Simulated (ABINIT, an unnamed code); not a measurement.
# LiHF2 (R-3m): G0W0 with ABINIT, start to end, part 2 of 3

Aim: the G0W0 gap of LiHF2 (R-3m) on LDA, step by step.

ABINIT 10.8.3.22 (patched build); LDA and many-body steps on it, plane waves. Known limits of the many-body steps: not at the basis limit.

So far. Step 2 (Ground state): The gap is indirect, with the least direct gap 0.20 eV higher.

## (3) Bands along the symmetry lines

Level of this step: DFT, LDA, plane waves, norm-conserving pseudopotentials (ABINIT).

The cheap functional maps the bands first; the places of the edges decide which points the dearer methods must see.

Contents of run.abi:

```
acell 3*1.0 Angstrom
rprim 
  1.466983587415 0.846963369091 4.366688724100
  -1.466983587415 0.846963369091 4.366688724100
  0.000000000000 -1.693926738182 4.366688724100
ntypat 3
znucl 3 1 9
natom 4
typat 1 2 3 3
xred 
  0.000000000000 0.000000000000 0.000000000000
  0.500000000000 0.500000000000 0.500000000000
  0.413301880000 0.413301880000 0.413301880000
  0.586698120000 0.586698120000 0.586698120000
pp_dirpath "pseudos"
pseudos "Li.upf, H.upf, F.upf"
ecut 36
iscf -2
irdden 1
kptopt 0
nkpt 59
kpt 
  0.00000000 0.00000000 0.00000000
  0.06250000 0.06250000 0.06250000
  0.12500000 0.12500000 0.12500000
  0.18750000 0.18750000 0.18750000
  0.25000000 0.25000000 0.25000000
  0.31250000 0.31250000 0.31250000
  0.37500000 0.37500000 0.37500000
  0.43750000 0.43750000 0.43750000
  0.50000000 0.50000000 0.50000000
  0.53853162 0.46146838 0.50000000
  0.57706325 0.42293675 0.50000000
  0.61559487 0.38440513 0.50000000
  0.65412649 0.34587351 0.50000000
  0.69265812 0.30734188 0.50000000
  0.73118974 0.26881026 0.50000000
  0.76972137 0.23027863 0.50000000
  0.80825299 0.19174701 0.50000000
  0.50000000 -0.19174701 0.19174701
  0.50000000 -0.16777863 0.16777863
  0.50000000 -0.14381026 0.14381026
  0.50000000 -0.11984188 0.11984188
  0.50000000 -0.09587350 0.09587350
  0.50000000 -0.07190513 0.07190513
  0.50000000 -0.04793675 0.04793675
  0.50000000 -0.02396838 0.02396838
  0.50000000 0.00000000 0.00000000
  0.43750000 0.00000000 0.00000000
  0.37500000 0.00000000 0.00000000
  0.31250000 0.00000000 0.00000000
  0.25000000 0.00000000 0.00000000
  0.18750000 0.00000000 0.00000000
  0.12500000 0.00000000 0.00000000
  0.06250000 0.00000000 0.00000000
  0.00000000 0.00000000 0.00000000
  0.04323419 -0.04323419 0.00000000
  0.08646838 -0.08646838 0.00000000
  0.12970257 -0.12970257 0.00000000
  0.17293675 -0.17293675 0.00000000
  0.21617094 -0.21617094 0.00000000
  0.25940513 -0.25940513 0.00000000
  0.30263932 -0.30263932 0.00000000
  0.34587351 -0.34587351 0.00000000
  0.65412649 0.00000000 0.34587351
  0.63486068 0.00000000 0.36513932
  0.61559487 0.00000000 0.38440513
  0.59632906 0.00000000 0.40367094
  0.57706324 0.00000000 0.42293675
  0.55779743 0.00000000 0.44220257
  0.53853162 0.00000000 0.46146838
  0.51926581 0.00000000 0.48073419
  0.50000000 0.00000000 0.50000000
  0.43750000 0.00000000 0.43750000
  0.37500000 0.00000000 0.37500000
  0.31250000 0.00000000 0.31250000
  0.25000000 0.00000000 0.25000000
  0.18750000 0.00000000 0.18750000
  0.12500000 0.00000000 0.12500000
  0.06250000 0.00000000 0.06250000
  0.00000000 0.00000000 0.00000000
istwfk *1
nband 16
nbdbuf 2
tolwfr 1e-08
nstep 40
prtwf 0
prtvol 0
indata_prefix "in"
outdata_prefix "out"
tmpdata_prefix "tmp"
```

Started as:

```
> abinit run.abi > log
```

Numbers of over 12 decimals in the logs are rounded to 6 here.

Log:

```text
.Version 10.8.3.22 of ABINIT. v10.8.2 released Aug 2026.

 Symmetries : space group R-3 m (#166); Bravais hR (rhombohedral)
[... echo of the input left out ...]
== DATASET  1 ==================================================================
-   mpi_nproc: 1, omp_nthreads: -1 (-1 if OMP is not activated)

--- !DatasetInfo
iteration_state: {dtset: 1, }
dimensions: {natom: 4, nkpt: 59, mband: 16, nsppol: 1, nspinor: 1, nspden: 1, mpw: 2292, }
cutoff_energies: {ecut:  36.0, pawecutdg:  -1.0, }
electrons: {nelect:   1.80000000E+01, charge:   0.00000000E+00, occopt:   1.00000000E+00, tsmear:   1.00000000E-02, }

 Real(R)+Recip(G) space primitive vectors, cartesian coordinates (Bohr,Bohr^-1):
 R(1)=  2.7721972  1.6005288  8.2518458  G(1)=  0.1803623  0.1041323  0.0403950
 R(2)= -2.7721972  1.6005288  8.2518458  G(2)= -0.1803623  0.1041323  0.0403950
 R(3)=  0.0000000 -3.2010576  8.2518458  G(3)=  0.0000000 -0.2082645  0.0403950
 Unit cell volume ucvol=  2.1967972E+02 bohr^3
 Angles (23,13,12)=  3.65053538E+01  3.65053538E+01  3.65053538E+01 degrees

 getcut: wavevector=  0.0000  0.0000  0.0000  ngfft=  48  48  48
         ecut(hartree)=     36.000   => boxcut(ratio)=   2.00844

--- Pseudopotential description ------------------------------------------------
- Li Generated using ONCVPSP code by D. R. Hamann
-  3.00000   3.00000  180309                  znucl, zion, pspdat
12 -1012 1 -1 1944                            pspcod,pspxc,lmax,lloc,mmax
     nproj     2     2     0
  pspatm : epsatm=    2.61415252
         --- l  ekb(1:nproj) -->
             0   -4.854561   -1.448487
             1   -2.179236   -0.444438
 pspatm: atomic psp has been read  and splines computed

- H Generated using ONCVPSP code by D. R. Hamann
-  1.00000   1.00000  180309                  znucl, zion, pspdat
12 -1012 1 -1 1180                            pspcod,pspxc,lmax,lloc,mmax
     nproj     2     1     0
  pspatm : epsatm=    0.35439867
         --- l  ekb(1:nproj) -->
             0   -1.665338   -0.519510
             1   -0.275071
 pspatm: atomic psp has been read  and splines computed

- F Generated using ONCVPSP code by D. R. Hamann
-  9.00000   7.00000  201202                  znucl, zion, pspdat
12 -1012 2 -1 824                             pspcod,pspxc,lmax,lloc,mmax
     nproj     2     2     1
  pspatm : epsatm=    4.94580260
         --- l  ekb(1:nproj) -->
[...]
2   -2.364936
 pspatm: atomic psp has been read  and splines computed

--------------------------------------------------------------------------------

================================================================================
 prteigrs : about to open file out_EIG
 Non-SCF case, kpt    1 (  0.00000  0.00000  0.00000), residuals and eigenvalues=
  1.93E-09  1.30E-09  5.17E-09  7.93E-09  3.57E-09  9.03E-09  3.07E-09  1.48E-09
[...]
Non-SCF case, kpt    3 (  0.12500  0.12500  0.12500), residuals and eigenvalues=
[...]
5.9012E-01  6.2794E-01  6.2794E-01  7.8071E-01
[...]
Non-SCF case, kpt   58 (  0.06250  0.00000  0.06250), residuals and eigenvalues=
[...]
Non-SCF case, kpt   59 (  0.00000  0.00000  0.00000), residuals and eigenvalues=
[...]
-1.5451E+00 -8.6242E-01 -8.0642E-01 -3.1406E-01 -1.1654E-01 -1.1654E-01
 -1.1380E-01 -1.0904E-01 -1.0904E-01  1.9618E-01  3.6890E-01  5.1640E-01
[...]
--- !ResultsGS
iteration_state: {dtset: 1, }
comment   : Summary of ground state results
lattice_vectors:
- [  2.7721972,   1.6005288,   8.2518458, ]
- [ -2.7721972,   1.6005288,   8.2518458, ]
- [  0.0000000,  -3.2010576,   8.2518458, ]
lattice_lengths: [   8.85097,    8.85097,    8.85097, ]
lattice_angles: [ 36.505,  36.505,  36.505, ] # degrees, (23, 13, 12)
lattice_volume:   2.1967972E+02
convergence: {deltae:  0.000E+00, res2:  0.000E+00, residm:  9.963E-09, diffor:  0.000E+00, }
etotal    :  -5.70245306E+01
entropy   :   0.00000000E+00
fermie    :  -1.01567084E-01
cartesian_stress_tensor: null
pressure_GPa: null
xred      :
- [  0.0000E+00,   0.0000E+00,   0.0000E+00, Li]
- [  5.0000E-01,   5.0000E-01,   5.0000E-01,  H]
- [  4.1330E-01,   4.1330E-01,   4.1330E-01,  F]
- [  5.8670E-01,   5.8670E-01,   5.8670E-01,  F]
cartesian_forces: null
force_length_stats: {min: null, max: null, mean: null, }

 Integrated electronic density in atomic spheres:
 ------------------------------------------------
 Atom  Sphere_radius  Integrated_density
[...]
================================================================================

 ----iterations are completed or convergence reached----

 Mean square residual over all n,k,spin=   38.436E-10; max=  99.634E-10
 reduced coordinates (array xred) for    4 atoms
[...]
0.413301880000      0.413301880000      0.413301880000
       0.586698120000      0.586698120000      0.586698120000

 cartesian coordinates (angstrom) at end:
[...]
3     -0.000000     0.000000     5.414282
    4     -0.000000     0.000000     7.685784
 length scales=  1.889726125908  1.889726125908  1.889726125908 bohr
              =  1.000000000000  1.000000000000  1.000000000000 angstroms
 prteigrs : about to open file out_EIG
 Eigenvalues (hartree) for nkpt=  59  k points:
 kpt#   1, nband= 16, wtk=  1.00000, kpt=  0.0000  0.0000  0.0000 (reduced coord)
[...]
kpt#   2, nband= 16, wtk=  1.00000, kpt=  0.0625  0.0625  0.0625 (reduced coord)
[...]
kpt#   3, nband= 16, wtk=  1.00000, kpt=  0.1250  0.1250  0.1250 (reduced coord)
[...]
kpt#  58, nband= 16, wtk=  1.00000, kpt=  0.0625  0.0000  0.0625 (reduced coord)
[...]
kpt#  59, nband= 16, wtk=  1.00000, kpt=  0.0000  0.0000  0.0000 (reduced coord)
  -1.54511   -0.86242   -0.80642   -0.31406   -0.11654   -0.11654   -0.11380   -0.10904
  -0.10904    0.19618    0.36890    0.51640    0.58138    0.63051    0.63051    0.77187

== END DATASET(S) ==============================================================
================================================================================

 -outvars: echo values of variables after computation  --------
            nband          16
             nkpt          59
          spgroup         166
 [... the other variables as echoed above ...]

 Calculation completed.
```

This step gave:

```yaml
gap: 8.102 eV
k_of_the_valence_top: 0.5, 0.5, 0.5
k_of_the_conduction_bottom: 0, 0, 0
least_direct_gap: 8.305 eV
```

The gap is 8.102 eV, as in the run before at this level.

Electronic bands along the path, in eV, zero at the top of the highest filled band:

```tsv
point	band 6	band 7	band 8	band 9	band 10	band 11	band 12	band 13
Γ	-0.41	-0.33	-0.20	-0.20	8.10	12.80	16.82	18.58
halfway	-0.52	-0.52	-0.08	-0.08	8.58	12.35	16.61	19.70
T	-0.60	-0.60	0.00	0.00	8.98	12.25	15.88	19.54
halfway	-1.66	-1.02	-0.53	-0.22	10.75	13.34	16.13	17.47
H2	-1.92	-1.59	-0.93	-0.58	13.84	14.28	14.57	15.48
jump to H0	-1.92	-1.59	-0.93	-0.58	13.84	14.28	14.57	15.48
halfway	-1.38	-1.19	-1.13	-0.48	12.46	13.88	15.64	16.64
L	-1.54	-0.77	-0.63	-0.58	11.57	13.58	16.14	17.89
halfway	-0.93	-0.60	-0.41	-0.40	9.68	14.47	15.90	17.83
Γ	-0.41	-0.33	-0.20	-0.20	8.10	12.80	16.82	18.58
halfway	-1.42	-0.73	-0.54	-0.35	10.29	15.21	15.56	17.10
S0	-1.85	-1.28	-1.26	-0.52	14.04	14.09	14.64	15.37
jump to S2	-1.85	-1.28	-1.26	-0.52	14.04	14.09	14.64	15.37
halfway	-1.52	-1.42	-1.14	-0.33	13.62	14.25	14.37	15.60
F	-1.60	-1.20	-1.13	-0.15	13.45	13.97	14.07	16.27
halfway	-1.14	-0.87	-0.58	-0.12	10.05	13.84	16.56	17.98
Γ	-0.41	-0.33	-0.20	-0.20	8.10	12.80	16.82	18.58
```

The electronic bands as a text plot (rows in eV, shown from -8.0 to 14.1 only; labels by their first letter):

```
   13.6 |          ++  +++++++++   +++   ++       +++++++++++++
   12.7 |++++  ++++   +   +           +++       ++      +      ++
   11.8 |    ++     ++     +++++               +         +
   10.9 |          +            +             +           +
   10.0 |       +++              ++         ++             ++
    9.0 |   ++++                   ++    +++                 ++
    8.1 |+++                         ++++                      ++
    7.2 |
    6.3 |
    5.4 |
    4.4 |
    3.5 |
    2.6 |
    1.7 |
    0.7 |
   -0.2 |********************************************************
   -1.1 |  **  ***********************   **********************
   -2.0 |    **************     ***         ******** ******
   -2.9 |                  *****                    *****
   -3.9 |
   -4.8 |   ****************                   ************
   -5.7 |***                *******************            ******
   -6.6 |
   -7.5 |
         Γ    T        H|H    L        Γ         S|S   F        Γ
```

## (4) Empty states on the mesh, 4×4×4 mesh, 28 bands

The sums over transitions need many empty states on a uniform mesh; this step solves for them.

Contents of run.abi:

```
acell 3*1.0 Angstrom
rprim 
  1.466983587415 0.846963369091 4.366688724100
  -1.466983587415 0.846963369091 4.366688724100
  0.000000000000 -1.693926738182 4.366688724100
ntypat 3
znucl 3 1 9
natom 4
typat 1 2 3 3
xred 
  0.000000000000 0.000000000000 0.000000000000
  0.500000000000 0.500000000000 0.500000000000
  0.413301880000 0.413301880000 0.413301880000
  0.586698120000 0.586698120000 0.586698120000
pp_dirpath "pseudos"
pseudos "Li.upf, H.upf, F.upf"
ecut 36
ngkpt 4 4 4
nshiftk 1
shiftk 0 0 0
kptopt 1
chksymbreak 0
iscf -2
irdden 1
istwfk *1
nband 28
nbdbuf 4
tolwfr 1e-09
nstep 60
prtvol 0
indata_prefix "in"
outdata_prefix "out"
tmpdata_prefix "tmp"
```

Started as:

```
> abinit run.abi > log
```

Log:

```text
.Version 10.8.3.22 of ABINIT. v10.8.2 released Aug 2026.

 Symmetries : space group R-3 m (#166); Bravais hR (rhombohedral)
[... echo of the input left out ...]
== DATASET  1 ==================================================================
-   mpi_nproc: 1, omp_nthreads: -1 (-1 if OMP is not activated)

--- !DatasetInfo
iteration_state: {dtset: 1, }
dimensions: {natom: 4, nkpt: 13, mband: 28, nsppol: 1, nspinor: 1, nspden: 1, mpw: 2290, }
cutoff_energies: {ecut:  36.0, pawecutdg:  -1.0, }
electrons: {nelect:   1.80000000E+01, charge:   0.00000000E+00, occopt:   1.00000000E+00, tsmear:   1.00000000E-02, }

 Real(R)+Recip(G) space primitive vectors, cartesian coordinates (Bohr,Bohr^-1):
 R(1)=  2.7721972  1.6005288  8.2518458  G(1)=  0.1803623  0.1041323  0.0403950
 R(2)= -2.7721972  1.6005288  8.2518458  G(2)= -0.1803623  0.1041323  0.0403950
 R(3)=  0.0000000 -3.2010576  8.2518458  G(3)=  0.0000000 -0.2082645  0.0403950
 Unit cell volume ucvol=  2.1967972E+02 bohr^3
 Angles (23,13,12)=  3.65053538E+01  3.65053538E+01  3.65053538E+01 degrees

 getcut: wavevector=  0.0000  0.0000  0.0000  ngfft=  48  48  48
         ecut(hartree)=     36.000   => boxcut(ratio)=   2.00844

--- Pseudopotential description ------------------------------------------------
- Li Generated using ONCVPSP code by D. R. Hamann
-  3.00000   3.00000  180309                  znucl, zion, pspdat
12 -1012 1 -1 1944                            pspcod,pspxc,lmax,lloc,mmax
     nproj     2     2     0
  pspatm : epsatm=    2.61415252
         --- l  ekb(1:nproj) -->
             0   -4.854561   -1.448487
             1   -2.179236   -0.444438
 pspatm: atomic psp has been read  and splines computed

- H Generated using ONCVPSP code by D. R. Hamann
-  1.00000   1.00000  180309                  znucl, zion, pspdat
12 -1012 1 -1 1180                            pspcod,pspxc,lmax,lloc,mmax
     nproj     2     1     0
  pspatm : epsatm=    0.35439867
         --- l  ekb(1:nproj) -->
             0   -1.665338   -0.519510
             1   -0.275071
 pspatm: atomic psp has been read  and splines computed

- F Generated using ONCVPSP code by D. R. Hamann
-  9.00000   7.00000  201202                  znucl, zion, pspdat
12 -1012 2 -1 824                             pspcod,pspxc,lmax,lloc,mmax
     nproj     2     2     1
  pspatm : epsatm=    4.94580260
         --- l  ekb(1:nproj) -->
[...]
2   -2.364936
 pspatm: atomic psp has been read  and splines computed

--------------------------------------------------------------------------------

================================================================================
 prteigrs : about to open file out_EIG
 Non-SCF case, kpt    1 (  0.00000  0.00000  0.00000), residuals and eigenvalues=
  1.65E-10  1.83E-10  5.79E-10  8.23E-10  4.97E-10  9.88E-11  4.91E-10  7.61E-10
  2.05E-10  1.24E-10  1.93E-10  2.80E-10  1.22E-10  1.07E-10  5.74E-11  3.59E-10
  2.55E-10  1.83E-10  3.88E-10  9.73E-11  1.03E-10  5.16E-10  1.46E-10  2.41E-10
  2.66E-07  5.66E-09  1.59E-06  2.98E-06
 -1.5451E+00 -8.6242E-01 -8.0642E-01 -3.1406E-01 -1.1654E-01 -1.1654E-01
 -1.1380E-01 -1.0904E-01 -1.0904E-01  1.9618E-01  3.6890E-01  5.1640E-01
  5.8138E-01  6.3051E-01  6.3051E-01  7.7187E-01  7.7187E-01  8.3396E-01
  9.2270E-01  9.2270E-01  9.9077E-01  9.9077E-01  1.0318E+00  1.0682E+00
  1.1873E+00  1.1951E+00  1.1951E+00  1.2463E+00
 prteigrs : prtvol=0 or 1, do not print more k-points.

--- !ResultsGS
iteration_state: {dtset: 1, }
comment   : Summary of ground state results
lattice_vectors:
- [  2.7721972,   1.6005288,   8.2518458, ]
- [ -2.7721972,   1.6005288,   8.2518458, ]
- [  0.0000000,  -3.2010576,   8.2518458, ]
lattice_lengths: [   8.85097,    8.85097,    8.85097, ]
lattice_angles: [ 36.505,  36.505,  36.505, ] # degrees, (23, 13, 12)
lattice_volume:   2.1967972E+02
convergence: {deltae:  0.000E+00, res2:  0.000E+00, residm:  9.863E-10, diffor:  0.000E+00, }
etotal    :  -5.70245306E+01
entropy   :   0.00000000E+00
fermie    :  -1.01567084E-01
cartesian_stress_tensor: null
pressure_GPa: null
xred      :
- [  0.0000E+00,   0.0000E+00,   0.0000E+00, Li]
- [  5.0000E-01,   5.0000E-01,   5.0000E-01,  H]
- [  4.1330E-01,   4.1330E-01,   4.1330E-01,  F]
- [  5.8670E-01,   5.8670E-01,   5.8670E-01,  F]
cartesian_forces: null
force_length_stats: {min: null, max: null, mean: null, }

 Integrated electronic density in atomic spheres:
 ------------------------------------------------
 Atom  Sphere_radius  Integrated_density
[...]
================================================================================

 ----iterations are completed or convergence reached----

 Mean square residual over all n,k,spin=   35.215E-11; max=  98.632E-11
 reduced coordinates (array xred) for    4 atoms
[...]
0.413301880000      0.413301880000      0.413301880000
       0.586698120000      0.586698120000      0.586698120000

 cartesian coordinates (angstrom) at end:
    1      0.000000     0.000000     0.000000
    2     -0.000000    -0.000000     6.550033
    3     -0.000000     0.000000     5.414282
    4     -0.000000     0.000000     7.685784
 length scales=  1.889726125908  1.889726125908  1.889726125908 bohr
              =  1.000000000000  1.000000000000  1.000000000000 angstroms
 prteigrs : about to open file out_EIG
 Eigenvalues (hartree) for nkpt=  13  k points:
 kpt#   1, nband= 28, wtk=  0.01563, kpt=  0.0000  0.0000  0.0000 (reduced coord)
  -1.54511   -0.86242   -0.80642   -0.31406   -0.11654   -0.11654   -0.11380   -0.10904
  -0.10904    0.19618    0.36890    0.51640    0.58138    0.63051    0.63051    0.77187
   0.77187    0.83396    0.92270    0.92270    0.99077    0.99077    1.03180    1.06822
   1.18728    1.19514    1.19514    1.24632
 prteigrs : prtvol=0 or 1, do not print more k-points.

== END DATASET(S) ==============================================================
================================================================================

 -outvars: echo values of variables after computation  --------
            nband          28
             nkpt          13
          spgroup         166
 [... the other variables as echoed above ...]

 Calculation completed.
```

Numbers from this step:

- gap: 8.102 eV
- k of the valence top: 0.5, 0.5, 0.5
- k of the conduction bottom: 0, 0, 0
- least direct gap: 8.305 eV
- k points computed: 13
- lowest point of the top converged band, above the valence top: 28.35 eV

On this mesh the gap is 8.102 eV.

(Part 2 of 3 ends here.)

[Paths, hosts, dates, memory and timing lines, banners, echoed tables and standing remarks are left out of the program output.]

[Logs are printed without paths, hosts, clocks, repeated set-up lines and the standing remarks that a program may print on its own settings, such as how far it seeks lower states.]

[Runs of the session that timed out or met a known fault of the program may be left out.]

[Hosts, paths, dates, database ids (printed as entryN), source tags and the programs' standing remarks are cut or masked in the printed files.]

[G0W0 gaps are taken among the corrected bands and points alone; a level outside them can change the order at an edge.]

[Where the unnamed code stands beside ABINIT at settings called matched, ABINIT's density can come from a denser mesh and the files from another edition; pairs whose starting gaps differed by over 0.03 eV were left out, so agreement reads better than it is.]
